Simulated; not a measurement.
# Direct or indirect: SnI2 sheet (P-3m1)

```
I Sn
1.0
     4.57696    0.00000    0.00000
    -2.28848    3.96377    0.00000
     0.00000    0.00000   18.69000
I Sn
2 1
Direct
  0.00000 0.00000 0.59871
  0.66667 0.33333 0.40129
  0.33333 0.66667 0.50000
```

Method: PBE, independent particles, without spin-orbit coupling, line width 0.15 eV (Gaussian). The band structure gives a fundamental gap of 2.04 eV. The spectrum of vertical transitions near the edge:

```tsv
E (eV)	absorbance (%), E ∥ xy
1.56	0.00
1.68	0.00
1.80	0.00
1.92	0.00
2.04	0.00
2.16	0.00
2.28	0.03
2.40	0.28
2.52	1.15
2.64	2.23
2.76	3.17
2.88	5.56
3.00	9.93
3.12	13.67
3.24	15.34
3.36	15.81
3.48	17.22
3.60	18.78
3.72	19.50
```

(1) Is the gap direct or indirect, and about where do vertical transitions set in?

Results:

(1) Indirect, by the band path, whose least direct gap is 2.43 eV. The curves fit this: they stay near zero above 2.04 eV and rise only from about 2.4 eV, though a forbidden direct transition would look alike. Lines are broadened by 0.15 eV, which spreads the edge, and phonons, which would give weak absorption from the fundamental gap up, are left out.

Note: cells built here by substitution need not match a known phase.

What the underlying runs cost (PBE, SnI2, 3 atoms, k-mesh 7×7×1, cutoff 420 eV), all on 4 threads of Intel Xeon Platinum 8488C (Sapphire Rapids), shared host:

| run | dense mesh | wall time |
| --- | --- | --- |
| cell relaxation | – | 9.2 s |
| SCF and bands | – | 3.5 s |
| SCF and optical response | 12×12×1 | 19 s |

[Logs are printed without paths, hosts, clocks, repeated set-up lines and the standing remarks that a program may print on its own settings, such as how far it seeks lower states.]
